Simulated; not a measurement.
**GaN (F-43m): Pt_Ga, q = −1**

One charge state (−1) of a substitutional impurity in GaN (F-43m), run in a cell of 54 host atoms with 1 Ga taken out and 1 Pt put in.

Main program and level: unnamed code; plane-wave PAW DFT, r2SCAN; relaxation and single points of a defect supercell at fixed charge in a uniform background.

## 1. Starting point

The cell holds 54 atoms: 26 Ga, 27 N and 1 Pt. Its edges and angles: a = 9.542 Å, b = 9.542 Å, c = 9.542 Å, α = 60.0°, β = 60.0°, γ = 60.0°. It derives from GaN (space group F-43m). Nearest the centre at fractional (0.333, 0.667, 0.667): Pt35 at 0.00 Å, N30 at 1.95 Å, N18 at 1.95 Å, N34 at 1.95 Å, N36 at 1.95 Å, Ga33 at 3.18 Å, Ga17 at 3.18 Å, Ga29 at 3.18 Å. The cell carries charge −1.

Coordinates:

```xyz
54
Lattice="0.0000 6.7473 6.7473 6.7473 0.0000 6.7473 6.7473 6.7473 0.0000" Properties=species:S:1:pos:R:3 pbc="T T T"
Ga    0.0000    0.0000    0.0000
N     1.1245    1.1245    1.1245
Ga    2.2491    2.2491    0.0000
N     3.3736    3.3736    1.1245
Ga    4.4982    4.4982    0.0000
N     5.6227    5.6227    1.1245
Ga    2.2491    0.0000    2.2491
N     3.3736    1.1245    3.3736
Ga    4.4982    2.2491    2.2491
N     5.6227    3.3736    3.3736
Ga    6.7473    4.4982    2.2491
N     7.8718    5.6227    3.3736
Ga    4.4982    0.0000    4.4982
N     5.6227    1.1245    5.6227
Ga    6.7473    2.2491    4.4982
N     7.8718    3.3736    5.6227
Ga    8.9964    4.4982    4.4982
N    10.1209    5.6227    5.6227
Ga    0.0000    2.2491    2.2491
N     1.1245    3.3736    3.3736
Ga    2.2491    4.4982    2.2491
N     3.3736    5.6227    3.3736
Ga    4.4982    6.7473    2.2491
N     5.6227    7.8718    3.3736
Ga    2.2491    2.2491    4.4982
N     3.3736    3.3736    5.6227
Ga    4.4982    4.4982    4.4982
N     5.6227    5.6227    5.6227
Ga    6.7473    6.7473    4.4982
N     7.8718    7.8718    5.6227
Ga    4.4982    2.2491    6.7473
N     5.6227    3.3736    7.8718
Ga    6.7473    4.4982    6.7473
N     7.8718    5.6227    7.8718
Pt    8.9964    6.7473    6.7473
N    10.1209    7.8718    7.8718
Ga    0.0000    4.4982    4.4982
N     1.1245    5.6227    5.6227
Ga    2.2491    6.7473    4.4982
N     3.3736    7.8718    5.6227
Ga    4.4982    8.9964    4.4982
N     5.6227   10.1209    5.6227
Ga    2.2491    4.4982    6.7473
N     3.3736    5.6227    7.8718
Ga    4.4982    6.7473    6.7473
N     5.6227    7.8718    7.8718
Ga    6.7473    8.9964    6.7473
N     7.8718   10.1209    7.8718
Ga    4.4982    4.4982    8.9964
N     5.6227    5.6227   10.1209
Ga    6.7473    6.7473    8.9964
N     7.8718    7.8718   10.1209
Ga    8.9964    8.9964    8.9964
N    10.1209   10.1209   10.1209
```

Screening for the image-charge correction: ε∞ = 6.00, ε0 = 10.56, computed on the host (DFPT, PBEsol, on the r2SCAN cell), and a cell off the functional's own equilibrium shifts the ionic part.

The cell's shortest repeat is 9.5 Å.

The run is spin-polarised, with the moment locked to 2 μB.

## 2. Geometry, r2SCAN

Each atom starts 0.05 Å or so off its site in a random direction: a symmetric start keeps its symmetry, and would miss off-centre moves and Jahn–Teller distortions. Forces are taken on a 2×2×2 shifted mesh. The cell holds 1 electron more than the neutral one, with a uniform background that keeps it neutral on the whole. The moment is locked at 2 μB to get this spin state; other moments, where tried, are runs of their own.

qm1_M2.relax/input.yaml

```yaml
crystal:
  lattice:
    - [0.0, 2.24909694, 2.24909694]
    - [2.24909694, 0.0, 2.24909694]
    - [2.24909694, 2.24909694, 0.0]
  atoms:
    - { symbol: Ga, position: [0.0, 0.0, 0.0] }
    - { symbol: "N", position: [0.25, 0.25, 0.25] }
  supercell: [3, 3, 3]
  defects: [{ substitution: { at: 34, symbol: Pt } }]
total_charge: -1
basis:
  ecutwfc: 500
  xc_grid: 2
hamiltonian:
  xc: r2scan
  pseudopotentials: { kind: paw, paw: { folder: soft_1 } }
kpoints:
  mp_grid: { grid: [2, 2, 2], shift: [0.5, 0.5, 0.5] }
magnetization:
  spin_polarized: true
  initial_magnetization: 2
  spin_locking: { lock_magnetization: hard }
scf:
  occupations: { method: fixed }
  max_iter: 60
output:
  forces: true
  charged_corrections: { epsilon: 6.0, static_epsilon: 10.56 }
relax:
  f_tol: 0.02
  max_steps: 80
  random_displacement: { amplitude: 0.05, seed: 156 }
checkpoint:
  write: "../qm1_M2.relax.run"
  compress: false
  write_wavefunctions: true
  write_every: 100000
```

Launch:

```bash
$ dft run input.yaml --threads 4 --pin off --max-ram 15073MiB --backend cpu --events-out ev --progress --plain --runs-dir out
```

Numbers of over 12 decimals in the logs are rounded to 6 here.

What it wrote:

```text
[... repeated set-up lines and file paths are left out, and long positions are rounded to six places ...]
Warning: This run holds its total moment fixed (magnetization.spin_locking.lock_magnetization: hard) and mixes its density by anderson or broyden (scf.mixing.algorithm, typed or taken by auto). [...]
Engine: dft, x86_64-unknown-linux-gnu
Pseudopotentials: kind: paw
Pseudopotential: Ga, paw, valence charge 13, recommended cutoff 500 eV (meta_gga), soft_1/Ga.paw
Pseudopotential: N, paw, valence charge 5, recommended cutoff 500 eV (meta_gga), soft_1/N.paw
Pseudopotential: Pt, paw, valence charge 18, recommended cutoff 500 eV (meta_gga), soft_1/Pt.paw
Functional definition: r2SCAN
  parameter k0 = 0.174
  parameter k1 = 0.065
  parameter a1 = 4.9479
  exchange = r2scan_x(k0 = k0, k1 = k1, a1 = a1)
  correlation = r2scan_c
Crystal: 54 atoms, lattice volume = 614.353 Å³
Basis set: ecut = 500 eV, 15593 PW (Γ), exchange–correlation on 144×144×144 points (8 copies of the dense FFT grid, shifted against one another)
Bands: 301, of which v1, the nominal top of the filled ones, is band 246 counted from 1 (245 counted from 0)
Symmetry: 1 space group operations
k-points: 4 of 8 (time reversal used)
Non-local potential: Ga, projectors of the file, l = 0: 2, l = 1: 2, l = 2: 3, l = 3: 1
Non-local potential: N, projectors of the file, l = 0: 2, l = 1: 2, l = 2: 1
Non-local potential: Pt, projectors of the file, l = 0: 3, l = 1: 2, l = 2: 2, l = 3: 1
PAW form: soft (Blöchl's): semilocal exchange-correlation on the pseudo side does not see the compensation charge
PAW frozen core: Ga, regenerated for the run's functional (the file was generated under x = pbe(κ = 0.804, μ = 0.219515), c = pbe(β = 0.066725))
PAW frozen core: N, regenerated for the run's functional (the file was generated under x = pbe(κ = 0.804, μ = 0.219515), c = pbe(β = 0.066725))
PAW frozen core: Pt, regenerated for the run's functional (the file was generated under x = pbe(κ = 0.804, μ = 0.219515), c = pbe(β = 0.066725))
PAW one-centre angular grid: Ga, 590 points (default); XC on 160 Gauss nodes
PAW one-centre angular grid: N, 302 points (default); XC on 160 Gauss nodes
PAW one-centre angular grid: Pt, 590 points (default); XC on 160 Gauss nodes
Initial density: superposition of atomic densities (chi_scale 0.1, normalization cell, long waves kept (reshape's long-wave potential 0.34 eV rms))
Starting moments: Σ|m| = 2 μB on 54 of 54 sites
Initial wavefunctions: pseudopotential atomic-orbital guess
Functional: x = r2scan, c = r2scan; τ floored in thin density (d = 2e-4 eV/Å³)
SCF iter   1: F=—  HF=-121511.965709 eV  |F-HF|=—  |Δ(HF+E_count)|=         —  Δρ=7.58e-2 (↑6.65e-2 ↓7.58e-2)  dr2=2.29e2  dr2_τ=3.62e0  dr2_m=2.45e-1  M=2.000 μB ∫|m|=2.001 μB  β_m=1.20  ethr=3.10e-3  ⟨swp⟩=4.1  Hψ=6470  notcnv=0  defer=402
preconditioner: auto → Resta (q_TF=auto, 2.629 Å⁻¹)  ε∞=4.5  [insulator: Δε(μ)=0.031 eV  Ē_g=17.602 eV  n_scr=168 (ndim 8)  ℏωp=33.0 eV  f_vac=0.000  ε∞_Penn≈4.5]
spin=Collinear: Resta preconditioning applied to the charge; magnetization (m = ρ↑ − ρ↓) channel mixes plain (no charge-response kernel on spin).
SCF iter   2: F=—  HF=-121491.865037 eV  |F-HF|=—  |Δ(HF+E_count)|=    2.01e1  Δρ=3.85e-2 (↑3.85e-2 ↓3.60e-2)  dr2=2.72e1  dr2_τ=2.24e0  dr2_m=2.82e-1  M=2.000 μB ∫|m|=2.134 μB  β_m=1.20  ethr=3.10e-3  ⟨swp⟩=3.5  Hψ=4743  notcnv=0  defer=419  κ⁻¹=1.0e0(r=1)
SCF iter   3: F=—  HF=-121490.493490 eV  |F-HF|=—  |Δ(HF+E_count)|=    1.37e0  Δρ=2.65e-2 (↑2.65e-2 ↓2.60e-2)  dr2=1.19e1  dr2_τ=5.01e-2  dr2_m=1.25e-2  M=2.000 μB ∫|m|=2.212 μB  β_m=1.20  ethr=3.10e-3  ⟨swp⟩=2.5  Hψ=4631  notcnv=0  defer=418  κ⁻¹=1.8e-2(r=2)
SCF iter   4: F=—  HF=-121490.201246 eV  |F-HF|=—  |Δ(HF+E_count)|=   2.92e-1  Δρ=1.30e-2 (↑1.30e-2 ↓1.27e-2)  dr2=2.48e0  dr2_τ=1.92e-2  dr2_m=4.41e-3  M=2.000 μB ∫|m|=2.458 μB  β_m=1.20  ethr=2.43e-3  ⟨swp⟩=2.5  Hψ=3711  notcnv=0  defer=417  κ⁻¹=4.3e-3(r=3)
SCF iter   5: F=—  HF=-121490.242917 eV  |F-HF|=—  |Δ(HF+E_count)|=   4.17e-2  Δρ=6.71e-3 (↑6.71e-3 ↓6.55e-3)  dr2=7.11e-1  dr2_τ=7.75e-3  dr2_m=4.59e-3  M=2.000 μB ∫|m|=2.484 μB  β_m=1.20  ethr=5.04e-4  ⟨swp⟩=2.0  Hψ=2667  notcnv=0  defer=422  κ⁻¹=5.8e-4(r=4)
SCF iter   6: F=—  HF=-121490.246409 eV  |F-HF|=—  |Δ(HF+E_count)|=   3.49e-3  Δρ=2.43e-3 (↑2.43e-3 ↓2.22e-3)  dr2=1.65e-1  dr2_τ=1.90e-3  dr2_m=2.61e-3  M=2.000 μB ∫|m|=2.297 μB  β_m=1.20  ethr=1.45e-4  ⟨swp⟩=2.5  Hψ=4000  notcnv=0  defer=424  κ⁻¹=7.7e-5(r=5)
SCF iter   7: F=—  HF=-121490.249642 eV  |F-HF|=—  |Δ(HF+E_count)|=   3.23e-3  Δρ=1.50e-3 (↑1.50e-3 ↓1.33e-3)  dr2=3.26e-2  dr2_τ=3.22e-4  dr2_m=4.83e-4  M=2.000 μB ∫|m|=2.347 μB  β_m=1.20  ethr=3.35e-5  ⟨swp⟩=2.5  Hψ=3704  notcnv=0  defer=424  κ⁻¹=3.0e-5(r=6)
SCF iter   8: F=—  HF=-121490.262586 eV  |F-HF|=—  |Δ(HF+E_count)|=   1.29e-2  Δρ=9.17e-4 (↑8.82e-4 ↓9.17e-4)  dr2=1.02e-2  dr2_τ=9.72e-5  dr2_m=4.87e-5  M=2.000 μB ∫|m|=2.392 μB  β_m=1.20  ethr=6.63e-6  ⟨swp⟩=2.5  Hψ=3999  notcnv=0  defer=424  κ⁻¹=8.0e-6(r=7)
SCF iter   9: F=—  HF=-121490.266604 eV  |F-HF|=—  |Δ(HF+E_count)|=   4.02e-3  Δρ=4.10e-4 (↑4.10e-4 ↓3.08e-4)  dr2=1.60e-3  dr2_τ=3.40e-5  dr2_m=1.29e-4  M=2.000 μB ∫|m|=2.395 μB  β_m=1.20  ethr=2.07e-6  ⟨swp⟩=2.0  Hψ=3983  notcnv=0  defer=424  κ⁻¹=2.6e-6(r=8)
SCF iter  10: F=—  HF=-121490.266937 eV  |F-HF|=—  |Δ(HF+E_count)|=   3.32e-4  Δρ=1.10e-4 (↑1.10e-4 ↓9.28e-5)  dr2=1.18e-4  dr2_τ=2.36e-6  dr2_m=4.66e-6  M=2.000 μB ∫|m|=2.385 μB  β_m=1.20  ethr=3.24e-7  ⟨swp⟩=2.0  Hψ=3983  notcnv=0  defer=408  κ⁻¹=1.4e-5(r=8)
SCF iter  11: F=—  HF=-121490.267030 eV  |F-HF|=—  |Δ(HF+E_count)|=   9.30e-5  Δρ=6.29e-5 (↑6.29e-5 ↓5.80e-5)  dr2=3.26e-5  dr2_τ=6.17e-7  dr2_m=9.83e-7  M=2.000 μB ∫|m|=2.383 μB  β_m=1.20  ethr=2.41e-8  ⟨swp⟩=2.0  Hψ=3975  notcnv=0  defer=413  κ⁻¹=4.0e-6(r=8)
SCF iter  12: F=—  HF=-121490.267125 eV  |F-HF|=—  |Δ(HF+E_count)|=   9.53e-5  Δρ=3.18e-5 (↑3.07e-5 ↓3.18e-5)  dr2=7.59e-6  dr2_τ=1.31e-7  dr2_m=1.32e-7  M=2.000 μB ∫|m|=2.383 μB  β_m=1.20  ethr=2.03e-9  ⟨swp⟩=4.0  Hψ=8067  notcnv=0  κ⁻¹=3.1e-6(r=8)
SCF iter  13: F=-121490.267162 eV  HF=-121490.267150 eV  |F-HF|=1.18e-5  |Δ(HF+E_count)|=   2.51e-5  Δρ=2.07e-5 (↑2.06e-5 ↓2.07e-5)  dr2=3.66e-6  dr2_τ=4.71e-8  dr2_m=1.33e-8  M=2.000 μB ∫|m|=2.383 μB  ethr=1.54e-9  ⟨swp⟩=3.2  Hψ=6378  notcnv=0
SCF 1 converged in 13 iterations: F = -121490.267162 eV  dr2 = 3.66e-6
  greatest PAW one-centre occupation: 1.000 electrons in one spin orbital (limit 2), on the Pt atom at site 34 (counted from 0), in its partial waves of l = 0
[...]
SCF iter   3: F=—  HF=-121493.076564 eV  |F-HF|=—  |Δ(HF+E_count)|=   1.63e-7  Δρ=1.58e-4 (↑1.51e-4 ↓1.58e-4)  dr2=2.17e-4  dr2_τ=2.35e-6  dr2_m=5.04e-7  M=2.000 μB ∫|m|=2.195 μB  β_m=1.20  ethr=9.10e-8  ⟨swp⟩=2.0  Hψ=3963  notcnv=0  defer=401  κ⁻¹=2.0e-2(r=2)
SCF iter   4: F=—  HF=-121493.076581 eV  |F-HF|=—  |Δ(HF+E_count)|=   1.64e-5  Δρ=4.39e-5 (↑4.39e-5 ↓3.57e-5)  dr2=2.02e-5  dr2_τ=3.80e-7  dr2_m=5.03e-7  M=2.000 μB ∫|m|=2.194 μB  β_m=1.20  ethr=4.42e-8  ⟨swp⟩=2.0  Hψ=3975  notcnv=0  defer=401  κ⁻¹=3.0e-3(r=3)
SCF iter   5: F=—  HF=-121493.076542 eV  |F-HF|=—  |Δ(HF+E_count)|=   3.87e-5  Δρ=2.08e-5 (↑2.08e-5 ↓1.85e-5)  dr2=5.86e-6  dr2_τ=6.22e-8  dr2_m=1.09e-7  M=2.000 μB ∫|m|=2.194 μB  β_m=1.20  ethr=4.10e-9  ⟨swp⟩=2.0  Hψ=3975  notcnv=0  defer=401  κ⁻¹=9.8e-4(r=4)
SCF iter   6: F=—  HF=-121493.076544 eV  |F-HF|=—  |Δ(HF+E_count)|=   1.68e-6  Δρ=1.11e-5 (↑1.09e-5 ↓1.11e-5)  dr2=1.97e-6  dr2_τ=1.99e-8  dr2_m=2.21e-8  M=2.000 μB ∫|m|=2.194 μB  β_m=1.20  ethr=1.19e-9  ⟨swp⟩=2.0  Hψ=3975  notcnv=0  defer=401  κ⁻¹=2.4e-4(r=5)
SCF iter   7: F=—  HF=-121493.076544 eV  |F-HF|=—  |Δ(HF+E_count)|=   3.76e-7  Δρ=5.49e-6 (↑5.49e-6 ↓4.28e-6)  dr2=3.64e-7  dr2_τ=4.63e-9  dr2_m=9.01e-9  M=2.000 μB ∫|m|=2.194 μB  β_m=1.20  ethr=4.01e-10  ⟨swp⟩=2.0  Hψ=3975  notcnv=0  defer=401  κ⁻¹=5.0e-5(r=6)
SCF iter   8: F=—  HF=-121493.076544 eV  |F-HF|=—  |Δ(HF+E_count)|=   9.37e-8  Δρ=2.43e-6 (↑2.43e-6 ↓1.74e-6)  dr2=5.38e-8  dr2_τ=1.52e-9  dr2_m=4.81e-9  M=2.000 μB ∫|m|=2.194 μB  β_m=1.20  ethr=2.03e-11  ⟨swp⟩=3.0  Hψ=6376  notcnv=0  κ⁻¹=2.4e-5(r=7)
SCF iter   9: F=-121493.076544 eV  HF=-121493.076544 eV  |F-HF|=2.20e-8  |Δ(HF+E_count)|=   5.22e-8  Δρ=1.24e-6 (↑1.06e-6 ↓1.24e-6)  dr2=1.45e-8  dr2_τ=2.94e-10  dr2_m=8.50e-10  M=2.000 μB ∫|m|=2.194 μB  ethr=1.09e-11  ⟨swp⟩=3.0  Hψ=6376  notcnv=0
SCF 12 converged in 9 iterations: F = -121493.076544 eV  dr2 = 1.45e-8
relax step  12: F+E_penalty+E_count = -121493.07654444 eV  Δ(F+E_penalty+E_count) = -3.643e-4 eV  max|allowed force component| = 1.875e-2 eV/Å  Δτ_max = 0.0066 Å  (9 SCF iters, accepted)
NSCF: frozen V_eff on 4 k-points
the band table was solved once a step of the walk had ended and its energy, with any forces and stress, was formed, with the checks that follow a solve (9321 applications of the Hamiltonian). They found nothing against the state; [...]
iter 1 solved again at ethr=2.95e-12 eV; its pass at ethr=3.10e-3 eV (dr2=1.45e-8 eV) is discarded
SCF iter   1: F=—  HF=-121493.076544 eV  |F-HF|=—  |Δ(HF+E_count)|=         —  Δρ=1.24e-6 (↑1.06e-6 ↓1.24e-6)  dr2=1.45e-8  dr2_τ=2.94e-10  dr2_m=8.53e-10  M=2.000 μB ∫|m|=2.194 μB  β_m=1.20  ethr=2.95e-12  ⟨swp⟩=2.4  Hψ=8595  notcnv=0
SCF iter   2: F=-121493.076544 eV  HF=-121493.076544 eV  |F-HF|=1.22e-8  |Δ(HF+E_count)|=   1.32e-8  Δρ=9.28e-7 (↑8.09e-7 ↓9.28e-7)  dr2=9.43e-9  dr2_τ=1.26e-10  dr2_m=1.98e-10  M=2.000 μB ∫|m|=2.194 μB  ethr=2.95e-12  ⟨swp⟩=3.0  Hψ=6365  notcnv=0
SCF 13 converged in 2 iterations: F = -121493.076544 eV  dr2 = 9.43e-9
NSCF: frozen V_eff on 4 k-points
the band table was solved once a step of the walk had ended and its energy, with any forces and stress, was formed, with the checks that follow a solve (7181 applications of the Hamiltonian). They found nothing against the state; [...]
SCF converged after 2 iterations
Stability not checked: this state was not tested for a lower state beside it, because the mixer in use, unlike msr1, does not test its closes by its own steps (another_mixer; see scf.mixing.algorithm and scf.lower_state_search)
Magnetization: 2.0000 μB (247.0000 up, 245.0000 down)
Absolute magnetization: 2.1979 μB (∫|ρ↑−ρ↓|, with the PAW one-centre terms)
Spin contamination: 0.0119 ħ² per cell (⟨S²⟩ above its minimum at these occupations)
Per-site moments (μB) at R_I (Å): [(0.00021742, 0.802347), (0.000471449, 0.804190), (0.000187431, 0.802450), [... 51 left out ...]
Free energy (F): -121493.076544 eV
Harris-Foulkes:  -121493.076544 eV  (|F-HF|=1.22e-8)
Internal energy: -121493.076544 eV  (E = F + TS)
E sigma→0 (E₀):  -121493.076544 eV
Fermi energy:    11.399035 (↑ 11.113257, ↓ 11.399035) eV
--- Per-component energies (eV) ---
  E_band       = -616.902480
  E_kinetic    = 7000.687243
  E_local      = -38758.454391  (includes V_loc(G=0)·N_el)
  E_nonlocal   = -1135.052965
  E_hartree    = 24100.283344
  E_xc         = -3302.731072
  E_vxc        = -4040.246677  (∫ρ·V_xc dr)
  E_paw        = -65318.192435  (= ΣΔE_a)
  E_vpaw       = -12108.697893  (= ΣTr[D̂ρ^β])
  E_aug_tail   = 0.001244  (compensation charges beyond the density's cutoff)
  E_vtau       = 224.294374  (kinetic-family band-sum trace: ∫τ·v_τ [+ j·A + Jᵃ·Aᵃ] dr)
  E_ewald      = -44061.607947
  E_core_change = -18.009565  (= ΣΔE_core)
  E_smearing   = -0.000000  (= −TS)
  E_closure    = -0.000000  (closes the sum)
  E_deformation_potential = -18.306003  (in the stress; not in F)
  Σ components = -121493.076544   (vs F -121493.076544, Δ=0.00e0)
--- Forces (eV/Å), atoms counted from 1 ---
  atom   1  Ga     0.00228454    -0.00112134     0.00077669
  atom   2  N     -0.00050020     0.00003124     0.00017848
  [... 14 atoms left out ...]
  atom  17  Ga     0.00160688    -0.00523589    -0.00634757
  atom  18  N      0.00683352    -0.00029738     0.00166282
  [... 6 atoms left out ...]
  atom  25  Ga    -0.00089914    -0.00033848    -0.00117003
  [... 3 atoms left out ...]
  atom  29  Ga    -0.00098390     0.00234807    -0.00075516
  atom  30  N     -0.00930660     0.00231629     0.00892291
  [... 2 atoms left out ...]
  atom  33  Ga    -0.00034491    -0.00024933    -0.00109628
  atom  34  N      0.00267747     0.01871082     0.00287911
  atom  35  Pt    -0.00827453    -0.00731834     0.00326040
  atom  36  N     -0.00742232    -0.00361491     0.00902255
  [... 10 atoms left out ...]
  atom  47  Ga     0.00059238    -0.00239463    -0.00064621
  [... 7 atoms left out ...]
  max |Σ_I F_I| component: 3.61e-3 eV/Å
--- Charged-cell corrections in eV (Makov–Payne, q = -1.000 e, ε = 10.560) ---
  F (periodic)     = -121493.076544  (uncorrected; the corrections below are reported, never added to it)
  E_corr1          = +0.231646  (monopole, q²α_M/2εL)
  F Makov-Payne    = -121492.844898  (F + E_corr1; no measured alignment; for a localised charge, not one spread in a band: unchecked)
  no potential alignment in this run, which stands beside a crystal: run the host's input off dft write-host-input, and read the two finished runs by dft place-levels (neither reads a slab, a wire or a sheet, whose cell leaves a vacuum)
--- Band table (eV; the first three rows and the last of 8) ---
  k-point 0 ↑: bands = ["-89.4144", "-43.1264", "-43.0407", "-43.0321", [... 293 left out ...] "19.1257", "19.2873", "19.6121", "20.3856"]
  k-point 1 ↑: bands = ["-89.4144", "-43.1264", "-43.0407", "-43.0321", [... 293 left out ...] "18.9028", "19.3262", "19.5422", "19.7969"]
  [... further k-points left out ...]
--- Relaxed structure (12 steps of the walk, 11 accepted, 0 SCFs on fresh bases) ---
  F+E_penalty+E_count = -121493.07654444 eV   max|allowed force component| = 1.875e-2 eV/Å
  atoms:
    - { symbol: Ga, position: [0.001041, -0.001211, -0.000542] }
    - { symbol: N, position: [0.083791, 0.082545, 0.083200] }
    [... 14 atoms left out ...]
    - { symbol: Ga, position: [-0.003399, 0.665122, 0.665752] }
    - { symbol: N, position: [0.034765, 0.765399, 0.766025] }
    [... 6 atoms left out ...]
    - { symbol: Ga, position: [0.335341, 0.333807, -0.002734] }
    [... 3 atoms left out ...]
    - { symbol: Ga, position: [0.335387, 0.333828, 0.666489] }
    - { symbol: N, position: [0.426479, 0.401600, 0.752502] }
    [... 2 atoms left out ...]
    - { symbol: Ga, position: [0.335370, 0.665825, 0.334434] }
    - { symbol: N, position: [0.426435, 0.751833, 0.402168] }
    - { symbol: Pt, position: [0.295837, 0.678787, 0.679584] }
    - { symbol: N, position: [0.426864, 0.751541, 0.752356] }
    [... 10 atoms left out ...]
    - { symbol: Ga, position: [0.667985, 0.333895, 0.665506] }
    [... 7 atoms left out ...]
```

It took 28 min on 4 threads of Intel Xeon Platinum 8259CL at 2.50GHz (Skylake/Cascade Lake), shared host; peak memory 6.3 GiB.

Relaxation path:

| step | energy less that of the first step (eV) | largest force component (eV/Å) |
| --- | --- | --- |
| 1 | 0.0000 | 3.3370 |
| 2 | -2.1458 | 1.3111 |
| 3 | -2.7024 | 0.1257 |
| 4 | -2.7119 | 0.2837 |
| 5 | -2.6888 | 0.3811 |
| 6 | -2.7243 | 0.2222 |
| 7 | -2.7392 | 0.3472 |
| 8 | -2.7561 | 0.3510 |
| 9 | -2.7898 | 0.2851 |
| 10 | -2.7983 | 0.1810 |
| 11 | -2.8090 | 0.0340 |
| 12 | -2.8094 | 0.0187 |

Relaxation step 5 was tried and not accepted.

The atoms that moved most (Å, from the sites as typed, ahead of the random displacement, the mean shift of all atoms taken out):

| atom | dx | dy | dz | length |
| --- | --- | --- | --- | --- |
| N18 | 0.215 | -0.219 | -0.218 | 0.376 |
| Pt35 | 0.172 | -0.165 | -0.166 | 0.290 |
| N36 | 0.029 | 0.086 | 0.085 | 0.124 |
| N34 | -0.083 | -0.031 | 0.084 | 0.122 |
| N30 | -0.082 | 0.084 | -0.030 | 0.121 |
| Ga17 | -0.014 | -0.028 | -0.028 | 0.042 |
| Ga5 | 0.026 | -0.027 | 0.012 | 0.039 |
| Ga13 | 0.026 | 0.012 | -0.027 | 0.039 |

The largest force component ends at 0.0187 eV/Å, within the tolerance of 0.02 eV/Å. The energy fell by 2.81 eV, counted from the randomly displaced start.

Neighbours of Pt35 at the end:

| atom | distance (Å) |
| --- | --- |
| N18 | 2.034 |
| N36 | 2.178 |
| N30 | 2.183 |
| N34 | 2.184 |
| Ga13 | 2.984 |
| Ga5 | 2.985 |
| Ga17 | 2.992 |
| Ga31 | 3.172 |
| Ga23 | 3.172 |
| Ga25 | 3.177 |
| Ga21 | 3.178 |
| Ga29 | 3.180 |
| Ga33 | 3.182 |

(Part 1 of 2 ends here.)

[Logs are printed without paths, hosts, clocks, repeated set-up lines and the standing remarks that a program may print on its own settings, such as how far it seeks lower states.]

[Hosts, paths, dates, database ids (printed as entryN), source tags and the programs' standing remarks are cut or masked in the printed files.]

[A defect's name tells the site on which it was built; relaxed atoms can leave that site.]

[For some hosts the program warned that the k-mesh of the response run may be too coarse for force constants and the static dielectric constant; such warnings are not shown here.]
